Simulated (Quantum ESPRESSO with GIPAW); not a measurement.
## B2O3: from the crystal structure to its NMR spectrum

Aim: the magnetic shielding of every site in B2O3.

Calculated with Quantum ESPRESSO with GIPAW 8.0dev (patched build); DFT, PBEsol, plane-wave PAW (pslibrary 1.0.0 recipes), scalar-relativistic, GIPAW; a patched development version of the program.

**1. Set-up**

It takes space group Cmc2_1 (No. 36, orthorhombic). Conventional cell: a = 7.803 Å, b = 4.613 Å, c = 4.129 Å, α = 90.00°, β = 90.00°, γ = 90.00°. O has 3 B at 1.50 to 1.51 Å nearest. Nearest to O lie 2 B at 1.38 Å. Nearest to B lie 4 O at 1.38 to 1.51 Å. Farther neighbours and most contacts between anions are not listed.

Structure file:

```cif
data_structure
_symmetry_space_group_name_H-M 'P 1'
_symmetry_Int_Tables_number 1
_cell_length_a 4.5323
_cell_length_b 4.5323
_cell_length_c 4.1290
_cell_angle_alpha 90.000
_cell_angle_beta 90.000
_cell_angle_gamma 61.182
_cell_volume 74.31
loop_
_atom_site_label
_atom_site_type_symbol
_atom_site_fract_x
_atom_site_fract_y
_atom_site_fract_z
_atom_site_occupancy
O1 O 0.33904 0.07770 0.41938 1
O2 O 0.66096 0.92230 0.91938 1
O3 O 0.07770 0.33904 0.91938 1
O4 O 0.92230 0.66096 0.41938 1
O5 O 0.24819 0.75181 0.99825 1
O6 O 0.75181 0.24819 0.49825 1
B7 B 0.67536 0.99454 0.56780 1
B8 B 0.32464 0.00546 0.06780 1
B9 B 0.99454 0.67536 0.06780 1
B10 B 0.00546 0.32464 0.56780 1
```

The cell is an entry of the Crystallography Open Database; it need not be the form that is stable at ambient conditions.

This structure had its atoms relaxed beforehand (DFT, PBEsol, plane-wave PAW (pslibrary 1.0.0 recipes), Quantum ESPRESSO with GIPAW), starting from the database entry, since shieldings follow bond lengths closely.

**2. The SCF step**

GIPAW is a response on top of the ground state, so the wavefunctions come first. Their errors pass straight into the induced current, hence the tight threshold. No empty states are asked for: the response is solved without them. The mesh has a spacing of 0.32 Å⁻¹ at most. The PAW files were made with ld1.x from the pslibrary 1.0.0 recipes, with GIPAW reconstruction switched on.

The input, scf.in:

```
&control
  calculation = 'scf'
  prefix = 'x'
  outdir = './tmp/'
  pseudo_dir = './'
/
&system
  ibrav = 0
  nat = 10
  ntyp = 2
  ecutwfc = 55
  ecutrho = 330
  nbnd = 24
/
&electrons
  conv_thr = 1.0d-10
  mixing_beta = 0.7
  electron_maxstep = 100
/
ATOMIC_SPECIES
  O 15.999 O.pbesol-n-kjpaw_psl.1.0.0-gipaw.UPF
  B 10.810 B.pbesol-n-kjpaw_psl.1.0.0-gipaw.UPF
CELL_PARAMETERS angstrom
  3.90150000 -2.30650000 0.00000000
  3.90150000 2.30650000 0.00000000
  0.00000000 0.00000000 4.12900000
ATOMIC_POSITIONS crystal
  O 0.33904290 0.07770154 0.41937759
  O 0.66095710 0.92229846 0.91937759
  O 0.07770154 0.33904290 0.91937759
  O 0.92229846 0.66095710 0.41937759
  O 0.24818600 0.75181400 -0.00174756
  O 0.75181400 0.24818600 0.49825244
  B 0.67536481 0.99454478 0.56779619
  B 0.32463519 0.00545522 0.06779619
  B 0.99454478 0.67536481 0.06779619
  B 0.00545522 0.32463519 0.56779619
K_POINTS automatic
  5 5 5 0 0 0
```

Launch:

```console
> mpirun -np 8 pw.x -nk 8 -in scf.in > scf.out
```

Log:

```text
using ibrav=0 with symmetry is DISCOURAGED, use correct ibrav instead

     bravais-lattice index     =            0
     lattice parameter (alat)  =       8.5648  a.u.
     unit-cell volume          =     501.4834 (a.u.)^3
     number of atoms/cell      =           10
     number of atomic types    =            2
     number of electrons       =        48.00
     number of Kohn-Sham states=           24
     kinetic-energy cutoff     =      55.0000  Ry
     charge density cutoff     =     330.0000  Ry
     scf convergence threshold =      1.0E-10
     mixing beta               =       0.7000
     number of iterations used =            8  plain     mixing
     Exchange-correlation= SLA-PW-PSX-PSC
                           (   1   4  10   8   0   0   0)
[...]
O                 6.00    15.99900     O ( 1.00)
     B                 3.00    10.81000     B ( 1.00)

      4 Sym. Ops. (no inversion) found ( 2 have fractional translation)
[...]
number of k points=    27
[...]
Dense  grid:    50823 G-vectors     FFT dimensions: (  50,  50,  48)

     Smooth grid:    27655 G-vectors     FFT dimensions: (  45,  45,  40)

     Check: negative core charge=   -0.000005

     Initial potential from superposition of free atoms

     starting charge      47.9989, renormalised to      48.0000
     Starting wfcs are   40 randomized atomic wfcs

     Self-consistent Calculation

     iteration #  1     ecut=    55.00 Ry     beta= 0.70
     Davidson diagonalization with overlap
     ethr =  1.00E-02,  avg # of iterations =  2.0

     total energy              =    -291.82212033 Ry
     estimated scf accuracy    <       1.47187277 Ry

     iteration #  2     ecut=    55.00 Ry     beta= 0.70
     Davidson diagonalization with overlap
     ethr =  3.07E-03,  avg # of iterations =  5.2

     total energy              =    -292.55706269 Ry
     estimated scf accuracy    <       0.40569509 Ry

     iteration #  3     ecut=    55.00 Ry     beta= 0.70
     Davidson diagonalization with overlap
     ethr =  8.45E-04,  avg # of iterations =  3.5

     total energy              =    -292.64920664 Ry
     estimated scf accuracy    <       0.09596282 Ry

[...]
total energy              =    -292.71593496 Ry
[...]
iteration # 29     ecut=    55.00 Ry     beta= 0.70
     Davidson diagonalization with overlap
     ethr =  5.67E-12,  avg # of iterations =  2.1

     total energy              =    -292.71593496 Ry
     estimated scf accuracy    <          1.6E-09 Ry

     iteration # 30     ecut=    55.00 Ry     beta= 0.70
     Davidson diagonalization with overlap
     ethr =  3.29E-12,  avg # of iterations =  4.6

     End of self-consistent calculation
     [one-electron energies left out]

!    total energy              =    -292.71593496 Ry
     total all-electron energy =     -1098.903803 Ry
     estimated scf accuracy    <          4.6E-11 Ry

     The total energy is the sum of the following terms:
     one-electron contribution =     -59.35690568 Ry
     hartree contribution      =      60.82676598 Ry
     xc contribution           =     -56.66451774 Ry
     ewald contribution        =    -162.57438893 Ry
     one-center paw contrib.   =     -74.94688859 Ry

     convergence has been achieved in  30 iterations
[...]
JOB DONE.
```

It took 21 s on 8 MPI ranks of INTEL XEON PLATINUM 8581C at 2.30GHz (Emerald Rapids), shared host; peak memory 0.74 GiB.

It converged in 30 cycles to an estimated accuracy of 5e-11 Ry, on 27 irreducible k-points.

**3. GIPAW: job nmr**

The job finds the current that a weak uniform field induces (applied as a long wave, q_gipaw) and the field that this current makes at each nucleus. On atoms with p or d valence electrons much of the paramagnetic part arises close to the nucleus, where the PAW partial waves rebuild the true states. pawproj makes the reconstruction use the PAW data sets' own projectors.

The input, nmr.in:

```
&inputgipaw
  job = 'nmr'
  prefix = 'x'
  tmp_dir = './tmp/'
  restart_mode = 'from_scratch'
  verbosity = 'low'
  q_gipaw = 0.01
  spline_ps = .true.
  conv_threshold = 1.0d-11
  use_nmr_macroscopic_shape = .false.
  pawproj(1) = .true.
  pawproj(2) = .true.
/
```

Launch:

```console
> mpirun -np 8 gipaw.x -in nmr.in > nmr.out
```

Log:

```text
[banner, memory and clock lines left out]
[a note of our patched build left out]

     Parallelizing q-star over 1 images

     IMPORTANT: XC functional enforced from input :
     Exchange-correlation= PBESOL
                           (   1   4  10   8   0   0   0)
     Any further DFT definition will be discarded
     Please, verify this is what you really want

     Check: negative core charge=   -0.000005
[...]
alpha_pv=     44.1416 eV

     spline_ps is .false., expect some extrapolation errors

     q-space interpolation up to    66.00 Rydberg

     GIPAW job: nmr
     NMR macroscopic correction: no
[...]
Computing the magnetic susceptibility     isolve=0    ethr=  0.1000E-10
     Starting from scratch
     k-point #    1 of    27      pool #  1    cpu time:       0.7
[...]
End of magnetic susceptibility calculation

     f-sum rule (1st term):
           -44.8241          0.0000          0.0000
             0.0000        -44.8240          0.0000
             0.0000          0.0000        -44.8372

     f-sum rule (2nd term):
            -0.9745          0.0000          0.0000
             0.0000         -0.9747          0.0000
             0.0000          0.0000         -0.9614

     f-sum rule (should be   -45.7958):
           -45.7986          0.0000          0.0000
             0.0000        -45.7986          0.0000
             0.0000          0.0000        -45.7986

[... susceptibilities left out ...]
     Contributions to the NMR chemical shifts: -------------------------------

     Macroscopic shape contribution in ppm:                    0.00
             0.0000          0.0000          0.0000
             0.0000          0.0000          0.0000
             0.0000          0.0000          0.0000

     Core contribution in ppm:

     Atom  1  O   pos: (  0.358743 -0.132998  0.382061)  core sigma:         270.50
     Atom  2  O   pos: (  1.362903  0.132998  0.837570)  core sigma:         270.50
     Atom  3  O   pos: (  0.358743  0.132998  0.837570)  core sigma:         270.50
     Atom  4  O   pos: (  1.362903 -0.132998  0.382061)  core sigma:         270.50
     Atom  5  O   pos: (  0.860823  0.256298 -0.001592)  core sigma:         270.50
     Atom  6  O   pos: (  0.860823 -0.256298  0.453917)  core sigma:         270.50
     Atom  7  B   pos: (  1.437497  0.162432  0.517273)  core sigma:         164.77
     Atom  8  B   pos: (  0.284150 -0.162432  0.061764)  core sigma:         164.77
     Atom  9  B   pos: (  1.437497 -0.162432  0.061764)  core sigma:         164.77
     Atom 10  B   pos: (  0.284150  0.162432  0.517273)  core sigma:         164.77

     Bare contribution in ppm:

     Atom  1  O   pos: (  0.358743 -0.132998  0.382061)  bare sigma:          49.84
[...]
Atom  2  O   pos: (  1.362903  0.132998  0.837570)  bare sigma:          49.84
[...]
Atom  3  O   pos: (  0.358743  0.132998  0.837570)  bare sigma:          49.84
[...]
Atom  4  O   pos: (  1.362903 -0.132998  0.382061)  bare sigma:          49.84
[...]
Atom  5  O   pos: (  0.860823  0.256298 -0.001592)  bare sigma:          48.87
[...]
Atom  6  O   pos: (  0.860823 -0.256298  0.453917)  bare sigma:          48.87
[...]
Atom  7  B   pos: (  1.437497  0.162432  0.517273)  bare sigma:         -48.03
[...]
Atom  8  B   pos: (  0.284150 -0.162432  0.061764)  bare sigma:         -48.03
[...]
Atom  9  B   pos: (  1.437497 -0.162432  0.061764)  bare sigma:         -48.03
[...]
Atom 10  B   pos: (  0.284150  0.162432  0.517273)  bare sigma:         -48.03
[...]
Diamagnetic contribution in ppm:

     Atom  1  O   pos: (  0.358743 -0.132998  0.382061)  dia sigma:          18.62
[...]
Atom  2  O   pos: (  1.362903  0.132998  0.837570)  dia sigma:          18.62
[...]
Atom  3  O   pos: (  0.358743  0.132998  0.837570)  dia sigma:          18.62
[...]
Atom  4  O   pos: (  1.362903 -0.132998  0.382061)  dia sigma:          18.62
[...]
Atom  5  O   pos: (  0.860823  0.256298 -0.001592)  dia sigma:          18.68
[...]
Atom  6  O   pos: (  0.860823 -0.256298  0.453917)  dia sigma:          18.68
[...]
Atom  7  B   pos: (  1.437497  0.162432  0.517273)  dia sigma:           2.95
[...]
Atom  8  B   pos: (  0.284150 -0.162432  0.061764)  dia sigma:           2.95
[...]
Atom  9  B   pos: (  1.437497 -0.162432  0.061764)  dia sigma:           2.95
[...]
Atom 10  B   pos: (  0.284150  0.162432  0.517273)  dia sigma:           2.95
[...]
Paramagnetic contribution in ppm:

     Atom  1  O   pos: (  0.358743 -0.132998  0.382061)  para sigma:          50.56
[...]
Atom  2  O   pos: (  1.362903  0.132998  0.837570)  para sigma:          50.56
[...]
Atom  3  O   pos: (  0.358743  0.132998  0.837570)  para sigma:          50.56
[...]
Atom  4  O   pos: (  1.362903 -0.132998  0.382061)  para sigma:          50.56
[...]
Atom  5  O   pos: (  0.860823  0.256298 -0.001592)  para sigma:          44.84
[...]
Atom  6  O   pos: (  0.860823 -0.256298  0.453917)  para sigma:          44.84
[...]
Atom  7  B   pos: (  1.437497  0.162432  0.517273)  para sigma:         -30.35
[...]
Atom  8  B   pos: (  0.284150 -0.162432  0.061764)  para sigma:         -30.35
[...]
Atom  9  B   pos: (  1.437497 -0.162432  0.061764)  para sigma:         -30.35
[...]
Atom 10  B   pos: (  0.284150  0.162432  0.517273)  para sigma:         -30.35
[...]
Paramagnetic US occ-occ contribution in ppm:

     Atom  1  O   pos: (  0.358743 -0.132998  0.382061)  para_oo sigma:          -0.35
[...]
Atom  2  O   pos: (  1.362903  0.132998  0.837570)  para_oo sigma:          -0.35
[...]
Atom  3  O   pos: (  0.358743  0.132998  0.837570)  para_oo sigma:          -0.35
[...]
Atom  4  O   pos: (  1.362903 -0.132998  0.382061)  para_oo sigma:          -0.35
[...]
Atom  5  O   pos: (  0.860823  0.256298 -0.001592)  para_oo sigma:          -0.35
[...]
Atom  6  O   pos: (  0.860823 -0.256298  0.453917)  para_oo sigma:          -0.35
[...]
Atom  7  B   pos: (  1.437497  0.162432  0.517273)  para_oo sigma:          -0.14
[...]
Atom  8  B   pos: (  0.284150 -0.162432  0.061764)  para_oo sigma:          -0.14
[...]
Atom  9  B   pos: (  1.437497 -0.162432  0.061764)  para_oo sigma:          -0.14
[...]
Atom 10  B   pos: (  0.284150  0.162432  0.517273)  para_oo sigma:          -0.14
[...]
Paramagnetic US L_R Q_R contribution in ppm:

     Atom  1  O   pos: (  0.358743 -0.132998  0.382061)  para_lq sigma:        -199.61
[...]
Atom  2  O   pos: (  1.362903  0.132998  0.837570)  para_lq sigma:        -199.61
[...]
Atom  3  O   pos: (  0.358743  0.132998  0.837570)  para_lq sigma:        -199.61
[...]
Atom  4  O   pos: (  1.362903 -0.132998  0.382061)  para_lq sigma:        -199.61
[...]
Atom  5  O   pos: (  0.860823  0.256298 -0.001592)  para_lq sigma:        -199.17
[...]
Atom  6  O   pos: (  0.860823 -0.256298  0.453917)  para_lq sigma:        -199.17
[...]
Atom  7  B   pos: (  1.437497  0.162432  0.517273)  para_lq sigma:          -3.38
[...]
Atom  8  B   pos: (  0.284150 -0.162432  0.061764)  para_lq sigma:          -3.38
[...]
Atom  9  B   pos: (  1.437497 -0.162432  0.061764)  para_lq sigma:          -3.38
[...]
Atom 10  B   pos: (  0.284150  0.162432  0.517273)  para_lq sigma:          -3.38
[...]
Total NMR chemical shifts in ppm: ---------------------------------------
     (adopting the Simpson convention for anisotropy and asymmetry)-----------

     Atom  1  O   pos: (  0.358743 -0.132998  0.382061)  Total sigma:         189.56
           191.6939        -11.6364         -4.5019
            -9.3850        191.8170          2.2287
             4.5922          1.2407        185.1748

     O       1    anisotropy:     19.18    eta:    0.3589
[...]
Atom  2  O   pos: (  1.362903  0.132998  0.837570)  Total sigma:         189.56
[... its tensor is left out ...]
     Atom  3  O   pos: (  0.358743  0.132998  0.837570)  Total sigma:         189.56
[... its tensor is left out ...]
     Atom  4  O   pos: (  1.362903 -0.132998  0.382061)  Total sigma:         189.56
[... its tensor is left out ...]
     Atom  5  O   pos: (  0.860823  0.256298 -0.001592)  Total sigma:         183.37
           164.7190          0.0000          0.0000
             0.0000        192.8437        -10.4222
            -0.0000         -1.4728        192.5390

     O       5    anisotropy:    -27.97    eta:    0.6381
[...]
Atom  6  O   pos: (  0.860823 -0.256298  0.453917)  Total sigma:         183.37
[... its tensor is left out ...]
     Atom  7  B   pos: (  1.437497  0.162432  0.517273)  Total sigma:          85.82
            99.2099          8.7291         -4.5468
             2.3324         78.5675         -2.2018
            -1.5729         -1.4969         79.6818

     B       7    anisotropy:     22.99    eta:    0.1861
[...]
Atom  8  B   pos: (  0.284150 -0.162432  0.061764)  Total sigma:          85.82
[... its tensor is left out ...]
     Atom  9  B   pos: (  1.437497 -0.162432  0.061764)  Total sigma:          85.82
[... its tensor is left out ...]
     Atom 10  B   pos: (  0.284150  0.162432  0.517273)  Total sigma:          85.82
[... its tensor is left out ...]
```

Wall time 2.3 min (8 MPI ranks); peak memory 0.59 GiB.

The f-sum rule is met to 0.0028 of 45.8 (0.006 %). Converged shieldings require that this miss be small, but a small miss does not prove them.

From the symmetric part of each tensor, with principal values σ11 ≤ σ22 ≤ σ33: σ_iso is their mean, the span is σ33 − σ11 and the skew 3(σ_iso − σ22)/span. (gipaw.x prints an anisotropy in another convention.)

| site | atom no. | atoms in cell | σ_iso (ppm) | span (ppm) | skew |
| --- | --- | --- | --- | --- | --- |
| O(1) | 1 | 4 | 189.6 | 21.5 | 0.57 |
| O(2) | 5 | 2 | 183.4 | 33.9 | -0.30 |
| B | 7 | 4 | 85.8 | 24.4 | 0.77 |

The macroscopic shape term is switched off. For a spherical sample the valence susceptibility of this run would add about 10 ppm to every site, a rough estimate, since the susceptibility converges slowly and lacks part of the PAW terms. Differences within the crystal don't depend on it, but shieldings of different compounds can't be compared to better than a few ppm without it.

In this run the largest span is that of O(2) (site symmetry m), with principal values 164.7, 186.7 and 198.6 ppm.

11B and 17O also have a quadrupolar coupling here. It is not given: on PAW files the efg job of this gipaw.x leaves out the augmentation charge of neighbouring atoms and can miss by tens of per cent.

**4. NMR parameters by site**

A shielding is counted from the bare nucleus and a shift from a reference compound, with the opposite sign. Here the reference is a mean over several measured solids, with the slope held at one.

To turn shieldings into shifts, lines fitted to measured solids are used. 11B: δ = (95.8 − σ), zero at BF3.Et2O, fitted to 4 measured values, from BN, Ca(BH4)2 and LiBH4, with a scatter of 2.2 ppm r.m.s., with σ taken with the shape term of a sphere (10.4 ppm here). Kinds of site that fitted badly were split off after the misses were seen, so the scatter is that of the points kept.

Covalently bonded atoms count as neighbours within 1.18 times the sum of their radii. Otherwise a cation's neighbours lie within 1.2 times its shortest bond (1.3 for large cations, each anion's radius taken off where they differ), and an anion's are the cations that count it.

| site | atom no. | atoms in cell | surroundings | bonds (Å) | δ_iso (ppm) |
| --- | --- | --- | --- | --- | --- |
| O(1) | 1 | 4 | tricluster; 3 neighbours | 1.50 to 1.51 | - |
| O(2) | 5 | 2 | bridging B-O-B, 138° | 1.381 | - |
| B | 7 | 4 | BO4 | 1.38 to 1.51 | -0.4 |

By surroundings the O shieldings are bridging B-O-B: 183.4; tricluster: 189.6 ppm.

**5. Results**

```
11B shift                        : -0.4 ppm
17O shielding without shape term : 183.4, 189.6 ppm
```

11B has one site (BO4), with isotropic shift -0.4 ppm. No sound run at another cutoff or mesh is at hand, so convergence rests on the f-sum rule and on experience with these files. This build of gipaw.x prints that it is not audited and that its numbers are no references by themselves. It also reports spline_ps as false although the input sets it; why was not traced. pw.x warned of eigenvalues not converged in some cycles of 1 ground-state run, which then met the threshold.

[Banner, clock, file and message-heading lines were taken out of the pw.x and gipaw.x logs.]

[Logs are printed without paths, hosts, clocks, repeated set-up lines and the standing remarks that a program may print on its own settings, such as how far it seeks lower states.]

[Hosts, paths, dates, database ids (printed as entryN), source tags and the programs' standing remarks are cut or masked in the printed files.]

[Where no reference line passes its bar on scatter, no shift is given, so a measured shift of this compound may stand uncompared.]
